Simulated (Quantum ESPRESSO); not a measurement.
# Monolayer GaS: surface electronic structure, part 8 of 9

Wanted: the bands by layer, the work function or ionisation potential, and valence spectra of monolayer GaS.

Quantum ESPRESSO 7.5; DFT, PBE, plane waves, ultrasoft GBRV pseudopotentials, scalar-relativistic (the session's first sound run).

So far. Step 2 (The crystal that the slab is cut from: self-consistent …): At this level the gap is 1.58 eV on the k-mesh of the self-consistent run, which can miss the band edges.

### 9. Bands by layer (continued)

A(k,E), top over k along the path and E. Zero: valence-band maximum.

Ten even steps from '0' (0.01 eV⁻¹) to '9' (2.52 eV⁻¹), each cell a mean:
```
000000111013432222342000033000
111111112210001100002333420111
000001112220002200000000000000
112222222102220133100000001211
001100000120002101222100122100
110000000002220000012233310011
000000000000000000000000000000
000000000000000000000000000000
000000000000000000000000000000
000000000000000000000000000000
000001112222222222100000000000
000110000137973100011100000000
111000004565246554200111111111
322211242420002412455555322223
221015534200000142233333442222
001342121000000012000001123100
013322212222222221221111112310
332000020000000002100000000233
100001200000000000110000000001
000021000000000000011000000000
222210000000000000001200001112
000111100111111100111022221100
```
Columns: k along the path (Å⁻¹) from 0 to 2.77; rows upwards: E (eV) from -6.22 to 5.58.

A(k,E), middle over k along the path and E. Zero: valence-band maximum.

Values in eV⁻¹, 12 rows by 16 columns, each cell a mean:
```
0.56 0.48 0.42 0.39 0.29 0.46 0.60 0.57 0.30 0.31 0.49 0.47 0.39 0.66 0.58 0.56
0.31 0.32 0.39 0.55 0.49 0.18 0.10 0.13 0.28 0.13 0.05 0.07 0.15 0.07 0.17 0.30
0.46 0.52 0.42 0.12 0.06 0.14 0.11 0.13 0.15 0.40 0.45 0.30 0.26 0.52 0.60 0.46
0.12 0.04 0.02 0.01 0.01 0.01 0.05 0.02 0.01 0.02 0.08 0.24 0.29 0.10 0.05 0.12
0.02 0.01 0.01 0.01 0.01 0.01 0.01 0.01 0.01 0.01 0.02 0.02 0.02 0.01 0.01 0.01
0.02 0.02 0.09 0.26 0.26 0.24 0.22 0.23 0.25 0.26 0.14 0.03 0.02 0.02 0.02 0.02
0.31 0.39 0.27 0.07 0.07 0.13 0.16 0.15 0.10 0.08 0.23 0.37 0.35 0.36 0.37 0.29
0.45 0.15 0.13 0.20 0.15 0.08 0.01 0.04 0.11 0.14 0.21 0.25 0.31 0.27 0.27 0.48
0.09 0.31 0.38 0.20 0.10 0.09 0.09 0.09 0.09 0.15 0.10 0.22 0.33 0.36 0.25 0.08
0.19 0.16 0.06 0.09 0.12 0.08 0.08 0.08 0.10 0.12 0.20 0.13 0.04 0.05 0.17 0.19
0.03 0.03 0.08 0.06 0.03 0.02 0.02 0.02 0.02 0.04 0.09 0.02 0.01 0.01 0.01 0.03
0.10 0.14 0.30 0.41 0.48 0.50 0.49 0.50 0.49 0.44 0.33 0.13 0.08 0.08 0.08 0.08
```
Columns: k along the path (Å⁻¹) from 0 to 2.77; rows upwards: E (eV) from -6.22 to 5.58.

Peaks of A(k,E) at the labelled points: for each region the eleven nearest the zero at most, each over 6 % of that point's highest, and the highest may be left out; weight and spread sum the levels within three half widths or 0.3 eV, so near peaks share levels. Peaks of the spectral function, the first 40 of 74 rows:

| point | weight on | E (eV) | A (1/eV) | weight near the peak | rms spread of levels (eV) |
| --- | --- | --- | --- | --- | --- |
| K | total | -5.66 | 3.189 | 1 | 0 |
| K | total | -4.1 | 3.397 | 1 | 0 |
| K | total | -3.7 | 3.405 | 1 | 0 |
| K | total | -2.16 | 3.319 | 1 | 0 |
| K | total | -1.54 | 3.873 | 2 | 0.106 |
| K | total | -1.34 | 3.839 | 2 | 0.106 |
| K | total | 2.74 | 3.196 | 1 | 0 |
| K | total | 3.9 | 3.234 | 1 | 0 |
| K | total | 5 | 3.273 | 1 | 0 |
| K | top | -5.66 | 1.454 | 0.456 | 0 |
| K | top | -4.1 | 1.453 | 0.426 | 0 |
| K | top | -3.7 | 1.569 | 0.464 | 0 |
| K | top | -2.16 | 1.302 | 0.393 | 0 |
| K | top | -1.54 | 1.599 | 0.672 | 0.1 |
| K | top | -1.36 | 1.006 | 0.672 | 0.1 |
| K | top | 2.74 | 0.71 | 0.221 | 0 |
| K | top | 3.9 | 1.121 | 0.349 | 0 |
| K | top | 5 | 0.687 | 0.206 | 0 |
| K | middle | -5.66 | 0.281 | 0.087 | 0 |
| K | middle | -4.1 | 0.49 | 0.148 | 0 |
| K | middle | -3.7 | 0.267 | 0.072 | 0 |
| K | middle | -2.16 | 0.715 | 0.214 | 0 |
| K | middle | -1.34 | 1.838 | 0.657 | 0.076 |
| K | middle | 2.74 | 1.776 | 0.559 | 0 |
| K | middle | 3.9 | 0.991 | 0.303 | 0 |
| K | middle | 5 | 1.898 | 0.589 | 0 |
| Γ | total | -6 | 3.182 | 1 | 0 |
| Γ | total | -3.3 | 3.207 | 1 | 0 |
| Γ | total | -0.72 | 10.5 | 4 | 0.047 |
| Γ | total | -0.12 | 3.517 | 1 | 0 |
| Γ | total | 2.66 | 3.24 | 1 | 0 |
| Γ | total | 3.74 | 3.236 | 1 | 0 |
| Γ | total | 5.46 | 6.817 | 2 | 0 |
| Γ | top | -6 | 0.678 | 0.212 | 0 |
| Γ | top | -3.3 | 1.328 | 0.414 | 0 |
| Γ | top | -0.72 | 5.05 | 1.928 | 0.047 |
| Γ | top | -0.12 | 1.347 | 0.372 | 0 |
| Γ | top | 2.66 | 1.401 | 0.433 | 0 |
| Γ | top | 3.74 | 1.44 | 0.447 | 0 |
| Γ | top | 5.46 | 2.196 | 0.643 | 0 |

States with weight above 0.08 nearest the zero at K of the zone, within the window kept, -6.5 to 5.7 eV (levels that the program groups as degenerate share a row):

| E (eV) | weight, total | weight, top | weight, middle |
| --- | --- | --- | --- |
| -5.65 | 1.00 | 0.46 | 0.09 |
| -4.09 | 1.00 | 0.43 | 0.15 |
| -3.70 | 1.00 | 0.46 | 0.07 |
| -2.16 | 1.00 | 0.39 | 0.21 |
| -1.54 | 1.00 | 0.45 | 0.10 |
| -1.33 | 1.00 | 0.22 | 0.56 |
| 2.75 | 1.00 | 0.22 | 0.56 |
| 3.90 | 1.00 | 0.35 | 0.30 |
| 5.00 | 1.00 | 0.21 | 0.59 |

States with weight above 0.08 nearest the zero at Γ of the zone, within the window kept, -6.5 to 5.7 eV (levels that the program groups as degenerate share a row):

| E (eV) | weight, total | weight, top | weight, middle |
| --- | --- | --- | --- |
| -6.00 | 1.00 | 0.21 | 0.57 |
| -3.30 | 1.00 | 0.41 | 0.17 |
| -0.77 | 2.00 | 0.95 | 0.09 |
| -0.67 | 2.00 | 0.97 | 0.06 |
| -0.11 | 1.00 | 0.37 | 0.26 |
| 2.66 | 1.00 | 0.43 | 0.13 |
| 3.73 | 1.00 | 0.45 | 0.11 |
| 5.46 | 2.00 | 0.64 | 0.71 |

States with weight above 0.08 nearest the zero at M of the zone, within the window kept, -6.5 to 5.7 eV (levels that the program groups as degenerate share a row):

| E (eV) | weight, total | weight, top | weight, middle |
| --- | --- | --- | --- |
| -5.91 | 1.00 | 0.46 | 0.09 |
| -3.02 | 1.00 | 0.32 | 0.36 |
| -2.07 | 1.00 | 0.46 | 0.09 |
| -1.85 | 1.00 | 0.47 | 0.05 |
| -1.82 | 1.00 | 0.44 | 0.12 |
| -1.18 | 1.00 | 0.28 | 0.44 |
| 2.57 | 1.00 | 0.31 | 0.38 |
| 2.81 | 1.00 | 0.41 | 0.18 |
| 4.65 | 1.00 | 0.38 | 0.24 |
| 4.87 | 1.00 | 0.36 | 0.27 |

### 10. With spin–orbit coupling: self-consistent run

This step: DFT, PBE, plane waves, norm-conserving PseudoDojo pseudopotentials, with spin-orbit coupling (Quantum ESPRESSO 7.5).

Spin–orbit coupling splits and shifts levels of heavy atoms, so the bands are solved again with spinors.

Input file scf.in:

```
&control
  calculation = 'scf'
  prefix = 'pes'
  outdir = './tmp'
  pseudo_dir = './pp'
  tprnfor = .true.
/
&system
  ibrav = 0
  nat = 4
  ntyp = 2
  ecutwfc = 80.0
  ecutrho = 320.0
  occupations = 'smearing'
  nbnd = 54
  smearing = 'fd'
  degauss = 0.00147
  noncolin = .true.
  lspinorb = .true.
/
&electrons
  conv_thr = 4e-09
  mixing_beta = 0.3
  electron_maxstep = 120
  mixing_mode = 'local-TF'
/
ATOMIC_SPECIES
S 32.0600 S.upf
Ga 69.7230 Ga.upf
CELL_PARAMETERS angstrom
 3.584067410 0.000000000 0.000000000
 -1.792033710 3.103893430 0.000000000
 0.000000000 0.000000000 19.650000000
ATOMIC_POSITIONS crystal
S 0.666666670 0.333333330 0.618352470
Ga 0.333333330 0.666666670 0.562423540
Ga 0.333333330 0.666666670 0.437576460
S 0.666666670 0.333333330 0.381647530
K_POINTS automatic
12 12 1 0 0 0
```

Started as:

```bash
$ OMP_NUM_THREADS=1 mpirun -n 8 pw.x -nk 8 -in scf.in > scf.out
```

The log of the run:

```text
[banner, memory and clock lines left out]
Program PWSCF v.7.5 starts

          URL

     Message from routine setup:
     using ibrav=0 with symmetry is DISCOURAGED, use correct ibrav instead

     G-vector sticks info

     bravais-lattice index     =            0
     lattice parameter (alat)  =       6.7729  a.u.
     unit-cell volume          =    1475.1702 (a.u.)^3
     number of atoms/cell      =            4
     number of atomic types    =            2
     number of electrons       =        38.00
     number of Kohn-Sham states=           54
     kinetic-energy cutoff     =      80.0000  Ry
     charge density cutoff     =     320.0000  Ry
     scf convergence threshold =      4.0E-09
     mixing beta               =       0.3000
     number of iterations used =            8  local-TF  mixing
     Exchange-correlation= PBE
                           (   1   4   3   4   0   0   0)
     Non magnetic calculation with spin-orbit

     celldm(1)=   6.772906  celldm(2)=   0.000000  celldm(3)=   0.000000
     celldm(4)=   0.000000  celldm(5)=   0.000000  celldm(6)=   0.000000

     crystal axes: (cart. coord. in units of alat)
               a(1) = (   1.000000   0.000000   0.000000 )
               a(2) = (  -0.500000   0.866025   0.000000 )
               a(3) = (   0.000000   0.000000   5.482598 )

     reciprocal axes: (cart. coord. in units 2 pi/alat)
               b(1) = (  1.000000  0.577350 -0.000000 )
               b(2) = (  0.000000  1.154701  0.000000 )
               b(3) = (  0.000000 -0.000000  0.182395 )

     PseudoPot. # 1 for S  read from file:
     ./pp/S.upf
     Pseudo is Norm-conserving + core correction, Zval =  6.0
     Generated using ONCVPSP code by D. R. Hamann
     Using radial grid of 1146 points, 10 beta functions with:
                l(1) =   0
                l(2) =   0
                l(3) =   1
                l(4) =   1
                l(5) =   1
                l(6) =   1
                l(7) =   2
                l(8) =   2
                l(9) =   2
               l(10) =   2

     PseudoPot. # 2 for Ga read from file:
     ./pp/Ga.upf
     Pseudo is Norm-conserving + core correction, Zval = 13.0
     Generated using ONCVPSP code by D. R. Hamann
     Using radial grid of 1926 points, 10 beta functions with:
                l(1) =   0
                l(2) =   0
                l(3) =   1
                l(4) =   1
                l(5) =   1
                l(6) =   1
                l(7) =   2
                l(8) =   2
                l(9) =   2
               l(10) =   2

     atomic species   valence    mass     pseudopotential
     S                 6.00    32.06000     S ( 1.00)
     Ga               13.00    69.72300     Ga( 1.00)

     12 Sym. Ops. (no inversion) found

   Cartesian axes

     site n.     atom                  positions (alat units)
         1        S      tau(   1) = (   0.5000000   0.2886751   3.3901779  )
         2        Ga     tau(   2) = (  -0.0000000   0.5773503   3.0835420  )
         3        Ga     tau(   3) = (  -0.0000000   0.5773503   2.3990557  )
         4        S      tau(   4) = (   0.5000000   0.2886751   2.0924199  )

     number of k points=    19  Fermi-Dirac smearing, width (Ry)=  0.0015
                       cart. coord. in units 2pi/alat
        k(    1) = (   0.0000000   0.0000000   0.0000000), wk =   0.0069444
        k(    2) = (   0.0000000   0.0962250   0.0000000), wk =   0.0416667
        k(    3) = (   0.0000000   0.1924501   0.0000000), wk =   0.0416667
        k(    4) = (   0.0000000   0.2886751   0.0000000), wk =   0.0416667
        k(    5) = (   0.0000000   0.3849002   0.0000000), wk =   0.0416667
        k(    6) = (   0.0000000   0.4811252   0.0000000), wk =   0.0416667
        k(    7) = (   0.0000000  -0.5773503   0.0000000), wk =   0.0208333
        k(    8) = (   0.0833333   0.1443376   0.0000000), wk =   0.0416667
        k(    9) = (   0.0833333   0.2405626   0.0000000), wk =   0.0833333
        k(   10) = (   0.0833333   0.3367877   0.0000000), wk =   0.0833333
        k(   11) = (   0.0833333   0.4330127   0.0000000), wk =   0.0833333
        k(   12) = (   0.0833333   0.5292377   0.0000000), wk =   0.0833333
        k(   13) = (   0.1666667   0.2886751   0.0000000), wk =   0.0416667
        k(   14) = (   0.1666667   0.3849002   0.0000000), wk =   0.0833333
        k(   15) = (   0.1666667   0.4811252   0.0000000), wk =   0.0833333
        k(   16) = (   0.1666667   0.5773503   0.0000000), wk =   0.0416667
        k(   17) = (   0.2500000   0.4330127   0.0000000), wk =   0.0416667
        k(   18) = (   0.2500000   0.5292377   0.0000000), wk =   0.0833333
        k(   19) = (   0.3333333   0.5773503   0.0000000), wk =   0.0138889

     Dense  grid:   142597 G-vectors     FFT dimensions: (  40,  40, 216)

     Initial potential from superposition of free atoms

     starting charge      37.9946, renormalised to      38.0000

     negative rho (up, down):  1.140E-05 0.000E+00
     Starting wfcs are   52 randomized atomic wfcs +    2 random wfcs

     per-process dynamical memory:   283.2 Mb

     Self-consistent Calculation

     iteration #  1     ecut=    80.00 Ry     beta= 0.30
     Davidson diagonalization with overlap
     ethr =  1.00E-02,  avg # of iterations =  5.7

     Threshold (ethr) on eigenvalues was too large:
     Diagonalizing with lowered threshold

     Davidson diagonalization with overlap
     ethr =  3.72E-04,  avg # of iterations =  2.3

     total energy              =    -350.19774377 Ry
     estimated scf accuracy    <       0.14037466 Ry

     iteration #  2     ecut=    80.00 Ry     beta= 0.30
     Davidson diagonalization with overlap
     ethr =  3.69E-04,  avg # of iterations =  1.2

     total energy              =    -350.16883700 Ry
     estimated scf accuracy    <       0.07666791 Ry

     iteration #  3     ecut=    80.00 Ry     beta= 0.30
     Davidson diagonalization with overlap
     ethr =  2.02E-04,  avg # of iterations =  6.2

     total energy              =    -350.17985150 Ry
     estimated scf accuracy    <       0.00300335 Ry

     iteration #  4     ecut=    80.00 Ry     beta= 0.30
     Davidson diagonalization with overlap
     ethr =  7.90E-06,  avg # of iterations = 11.3

     total energy              =    -350.18010299 Ry
     estimated scf accuracy    <       0.00064253 Ry

     iteration #  5     ecut=    80.00 Ry     beta= 0.30
     Davidson diagonalization with overlap
     ethr =  1.69E-06,  avg # of iterations =  5.1

     total energy              =    -350.18011398 Ry
     estimated scf accuracy    <       0.00019485 Ry

     iteration #  6     ecut=    80.00 Ry     beta= 0.30
     Davidson diagonalization with overlap
     ethr =  5.13E-07,  avg # of iterations =  2.5

     total energy              =    -350.18009535 Ry
     estimated scf accuracy    <       0.00012283 Ry

     iteration #  7     ecut=    80.00 Ry     beta= 0.30
     Davidson diagonalization with overlap
     ethr =  3.23E-07,  avg # of iterations =  7.3

     total energy              =    -350.18010524 Ry
     estimated scf accuracy    <       0.00010028 Ry

     iteration #  8     ecut=    80.00 Ry     beta= 0.30
     Davidson diagonalization with overlap
     ethr =  2.64E-07,  avg # of iterations =  2.2

     negative rho (up, down):  3.058E-05 0.000E+00

     total energy              =    -350.18009765 Ry
     estimated scf accuracy    <       0.00004862 Ry

     iteration #  9     ecut=    80.00 Ry     beta= 0.30
     Davidson diagonalization with overlap
     ethr =  1.28E-07,  avg # of iterations =  4.8

     negative rho (up, down):  3.243E-07 0.000E+00

     total energy              =    -350.18012072 Ry
     estimated scf accuracy    <       0.00001251 Ry

     iteration # 10     ecut=    80.00 Ry     beta= 0.30
     Davidson diagonalization with overlap
     ethr =  3.29E-08,  avg # of iterations =  5.2

     negative rho (up, down):  3.328E-07 0.000E+00

     total energy              =    -350.18012466 Ry
     estimated scf accuracy    <       0.00000148 Ry

     iteration # 11     ecut=    80.00 Ry     beta= 0.30
     Davidson diagonalization with overlap
     ethr =  3.90E-09,  avg # of iterations =  5.2

     total energy              =    -350.18012521 Ry
     estimated scf accuracy    <       0.00000061 Ry

     iteration # 12     ecut=    80.00 Ry     beta= 0.30
     Davidson diagonalization with overlap
     ethr =  1.60E-09,  avg # of iterations =  2.9

     total energy              =    -350.18012548 Ry
     estimated scf accuracy    <       0.00000008 Ry

     iteration # 13     ecut=    80.00 Ry     beta= 0.30
     Davidson diagonalization with overlap
     ethr =  2.13E-10,  avg # of iterations =  3.0

     total energy              =    -350.18012552 Ry
     estimated scf accuracy    <       0.00000002 Ry

     iteration # 14     ecut=    80.00 Ry     beta= 0.30
     Davidson diagonalization with overlap
     ethr =  5.50E-11,  avg # of iterations =  3.2

     End of self-consistent calculation

          k = 0.0000 0.0000 0.0000 ( 17925 PWs)   bands (ev):

   -15.7706 -15.7706 -15.7214 -15.7214 -15.7103 -15.7103 -15.6977 -15.6977
   -15.2966 -15.2966 -15.2886 -15.2886 -15.2773 -15.2773 -15.2310 -15.2310
   -15.2215 -15.2215 -15.1341 -15.1341 -14.7184 -14.7184 -14.4164 -14.4164
    -7.4024  -7.4024  -4.6931  -4.6931  -2.1955  -2.1955  -2.1237  -2.1237
    -2.1034  -2.1034  -2.0296  -2.0296  -1.5045  -1.5045   1.2683   1.2683
     2.3421   2.3421   3.9872   3.9872   4.1240   4.1240   4.4582   4.4584
     4.5007   4.5007   5.2179   5.2179   5.3376   5.5943

          k = 0.0000 0.0962 0.0000 ( 17899 PWs)   bands (ev):

   -15.7807 -15.7807 -15.7256 -15.7256 -15.7189 -15.7189 -15.6908 -15.6908
   -15.3453 -15.3453 -15.2850 -15.2850 -15.2797 -15.2797 -15.2179 -15.2179
   -15.2054 -15.2054 -15.1324 -15.1324 -14.6198 -14.6198 -14.3337 -14.3337
    -7.3492  -7.3492  -4.6837  -4.6837  -2.6724  -2.6724  -2.5514  -2.5514
    -2.2700  -2.2700  -2.1635  -2.1635  -1.4387  -1.4387   1.6631   1.6631
     2.7236   2.7236   3.7043   3.7043   4.1944   4.1944   4.5491   4.5491
     4.5837   4.5837   5.0987   5.0987   5.6931   5.6931

          k = 0.0000 0.1925 0.0000 ( 17861 PWs)   bands (ev):

   -15.8052 -15.8052 -15.7435 -15.7435 -15.7234 -15.7234 -15.6891 -15.6891
   -15.3858 -15.3858 -15.3037 -15.3037 -15.2789 -15.2789 -15.2124 -15.2124
   -15.1838 -15.1838 -15.1223 -15.1223 -14.3550 -14.3550 -14.1008 -14.1008
    -7.2232  -7.2232  -4.7857  -4.7857  -3.6493  -3.6493  -3.3775  -3.3775
[...]
4.8750   4.8750   5.0872   5.0872   5.9382   5.9385

          k = 0.0000 0.2887 0.0000 ( 17817 PWs)   bands (ev):

[...]
5.3186   5.3186   5.3813   5.3813   6.3911   6.3912

          k = 0.0000 0.3849 0.0000 ( 17813 PWs)   bands (ev):

[...]
5.8949   5.8949   5.9424   5.9424   6.9709   6.9710

          k = 0.0000 0.4811 0.0000 ( 17812 PWs)   bands (ev):

[...]
6.3434   6.3435   6.7662   6.7662   7.1435   7.1436

          k = 0.0000-0.5774 0.0000 ( 17814 PWs)   bands (ev):

[...]
6.4669   6.4669   7.1520   7.1520   7.6672   7.6672

          k = 0.0833 0.1443 0.0000 ( 17879 PWs)   bands (ev):

[...]
4.7948   4.8029   5.0873   5.1063   5.5859   5.5874

          k = 0.0833 0.2406 0.0000 ( 17832 PWs)   bands (ev):

[...]
5.2267   5.2329   5.2441   5.2476   5.7962   5.8261

          k = 0.0833 0.3368 0.0000 ( 17829 PWs)   bands (ev):

[...]
5.5554   5.5589   5.8332   5.8357   6.5024   6.5213

          k = 0.0833 0.4330 0.0000 ( 17811 PWs)   bands (ev):

[...]
6.2977   6.3055   6.4046   6.4065   6.7899   6.8164

          k = 0.0833 0.5292 0.0000 ( 17800 PWs)   bands (ev):

[...]
6.6162   6.6225   6.6714   6.6925   7.3509   7.3524

          k = 0.1667 0.2887 0.0000 ( 17847 PWs)   bands (ev):

[...]
5.0961   5.1003   5.7384   5.7422   6.0177   6.0443

          k = 0.1667 0.3849 0.0000 ( 17822 PWs)   bands (ev):

[...]
5.6549   5.6843   6.4010   6.4057   6.6342   6.6384

          k = 0.1667 0.4811 0.0000 ( 17805 PWs)   bands (ev):

[...]
6.0866   6.0907   6.8957   6.8978   7.0162   7.0179

          k = 0.1667 0.5774 0.0000 ( 17794 PWs)   bands (ev):

[...]
6.0245   6.0386   6.9172   6.9184   7.9517   7.9662

          k = 0.2500 0.4330 0.0000 ( 17828 PWs)   bands (ev):

[...]
6.1336   6.1916   6.6553   6.6753   6.9623   6.9739

          k = 0.2500 0.5292 0.0000 ( 17818 PWs)   bands (ev):

[...]
-3.7867  -3.7728  -2.9961  -2.9821  -2.5755  -2.5629   1.5009   1.5206
     2.4110   2.4366   3.5452   3.5869   4.4863   4.5294   5.3979   5.4208
     6.3016   6.3137   7.2214   7.2226   7.4272   7.4535

          k = 0.3333 0.5774 0.0000 ( 17778 PWs)   bands (ev):

   -15.8989 -15.8730 -15.8469 -15.8226 -15.7310 -15.6978 -15.6788 -15.6762
   -15.4875 -15.3724 -15.3623 -15.3448 -15.2666 -15.2230 -15.2068 -15.1970
   -15.1905 -15.1743 -15.0765 -15.0713 -12.7444 -12.7325 -12.6427 -12.6374
    -7.9158  -7.9010  -7.0502  -7.0271  -5.4902  -5.4808  -5.0949  -5.0948
    -3.5709  -3.5500  -2.9422  -2.9276  -2.7465  -2.7268   1.3396   1.3600
     2.4912   2.5179   3.5765   3.6184   4.3715   4.4189   5.9464   5.9804
     6.9351   6.9563   7.3837   7.4996   7.5070   7.9975

     the Fermi energy is    -0.9137 ev

!    total energy              =    -350.18012552 Ry
     estimated scf accuracy    <          1.2E-09 Ry
     smearing contrib. (-TS)   =      -0.00000000 Ry
     internal energy E=F+TS    =    -350.18012552 Ry

     The total energy is F=E-TS. E is the sum of the following terms:
     one-electron contribution =   -1515.37419275 Ry
     hartree contribution      =     775.17876179 Ry
     xc contribution           =     -96.45056931 Ry
     ewald contribution        =     486.46587475 Ry

     convergence has been achieved in  14 iterations

     Forces acting on atoms (cartesian axes, Ry/au):

     atom    1 type  1   force =     0.00000000    0.00000000    0.00243387
     atom    2 type  2   force =     0.00000000    0.00000000    0.00246997
     atom    3 type  2   force =    -0.00000000    0.00000000   -0.00246997
     atom    4 type  1   force =     0.00000000    0.00000000   -0.00243387

     Total force =     0.004904     Total SCF correction =     0.000199

     XML data file, charge density, pseudopotentials, collected wavefunctions

                                        0.00s GPU  (     280 calls)
```

Elapsed: 2.7 min, on 8 MPI ranks of Arm Neoverse V2, shared host.

Numbers from this step:

```
free energy       : -4764.4433 eV
Fermi energy      : -0.9137 eV
gap on the k-mesh : 2.570 eV
```

(Continued in part 9 of 9.)

[Logs are printed without paths, hosts, clocks, repeated set-up lines and the standing remarks that a program may print on its own settings, such as how far it seeks lower states.]

[Hosts, paths, dates, database ids (printed as entryN), source tags and the programs' standing remarks are cut or masked in the printed files.]

[Maps of the electrostatic potential energy from the unnamed code leave out the sawtooth potential of an applied field or a dipole correction, so their vacuum need not be flat; work functions include it.]
